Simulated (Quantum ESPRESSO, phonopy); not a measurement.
## HfO2: pressure against volume, fitted and tested on a withheld row

System: HfO2, 1 Hf and 2 O in the cell, space group Fm-3m. From the study “HfO2 (Fm-3m): a volume series of phonon spectra”.

Method: DFT PBE+D3(BJ), scalar-relativistic, plane waves, GBRV ultrasoft pseudopotentials (Quantum ESPRESSO 7.5). Settings shared by all rows: cutoff 45 Ry. Imaginary modes appear at V/V0 = 0.97, 0.985, 1, 1.015, 1.03 and 1.05, so too few stable volumes remain for a free-energy fit. The printed pressures lie 0.32 GPa below −dE/dV of the same runs on average, in a series that spans 20 GPa: energy and stress disagree, as they do when the basis is incomplete, so the pressures are not converged. The supercell is small, so only a few wavevectors are exact.

The table, with one value held back:

```tsv
volume (Å³/atom)	pressure (GPa)
10.456	8.48
10.618	4.11
10.779	0.05
10.941	?
11.103	-7.18
11.318	-11.40
```

Q: What pressure should the row at volume = 10.941 Å³/atom hold? Fit a suitable law to the other rows.

**Law.** The bulk modulus is B = −dP/d ln V, and it changes with volume, so the pressure is fitted as a parabola in u = ln(V/10.941). In symbols, P = c0 + c1 u + c2 u², with pressure in GPa.

**Fit.** Least squares on 5 rows gives c0 = -3.707, c1 = -244.832 and c2 = 528.089.

```tsv
volume (Å³/atom)	u	computed	fit	computed − fit
10.456	-0.045341	8.48	8.480	0.000
10.618	-0.029967	4.11	4.104	0.006
10.779	-0.014917	0.05	0.063	-0.013
11.103	0.014698	-7.18	-7.191	0.011
11.318	0.033877	-11.40	-11.395	-0.005
```

At V = 10.941, where u = 0, the slope gives B = −dP/d ln V = 245 GPa. The fit crosses zero pressure at u = -0.0147, V = 10.78 Å³/atom.

**Prediction.** At volume = 10.941 Å³/atom, u = 0, so the law predicts -3.707 GPa. The computed value is -3.70 GPa, within one unit of its last digit of the prediction. The row lies between fitted rows, so this is an interpolation. The miss is of the size of the rounding of the printed values.

Measured cost of this study's runs, whether or not they are used above (PBE+D3(BJ), HfO2, cutoff 45 Ry), on shared hosts:

| program | run | atoms | k-mesh | supercell | hardware | runs | wall time |
| --- | --- | --- | --- | --- | --- | --- | --- |
| Quantum ESPRESSO's pw.x | SCF | 3 | 6×6×6 | – | 8 MPI ranks of Arm Neoverse V1 | 1 | 2.4 s |
| Quantum ESPRESSO's pw.x | cell relaxation | 3 | 8×8×8 | – | 8 MPI ranks of Arm Neoverse V1 | 1 | 18 s |
| Quantum ESPRESSO's pw.x | SCF | 3 | 8×8×8 | – | 8 MPI ranks of Arm Neoverse V1 | 6 | 4.4 to 5.5 s each |
| Quantum ESPRESSO's d3hess.x | Hessian of the dispersion term | 3 | 8×8×8 | – | 1 thread of Arm Neoverse V1 | 5 | 3.3 to 3.7 s each |
| Quantum ESPRESSO's ph.x | phonons by linear response | 3 | 8×8×8 | – | 8 MPI ranks of Arm Neoverse V1 | 6 | 70 to 75 s each |
| Quantum ESPRESSO's pw.x | SCF | 24 in the unit cell | 3×3×3 | 2×2×2 | 4 MPI ranks of Arm Neoverse V1 | 7 | 2.5 to 3.7 min each |

Each time is that of one step. Some steps read the files of earlier runs, which need not all be listed here.

[Logs are printed without paths, hosts, clocks, repeated set-up lines and the standing remarks that a program may print on its own settings, such as how far it seeks lower states.]

[Hosts, paths, dates, database ids (printed as entryN), source tags and the programs' standing remarks are cut or masked in the printed files.]

[A step with changed settings may run another functional than the one named; its input shows which.]
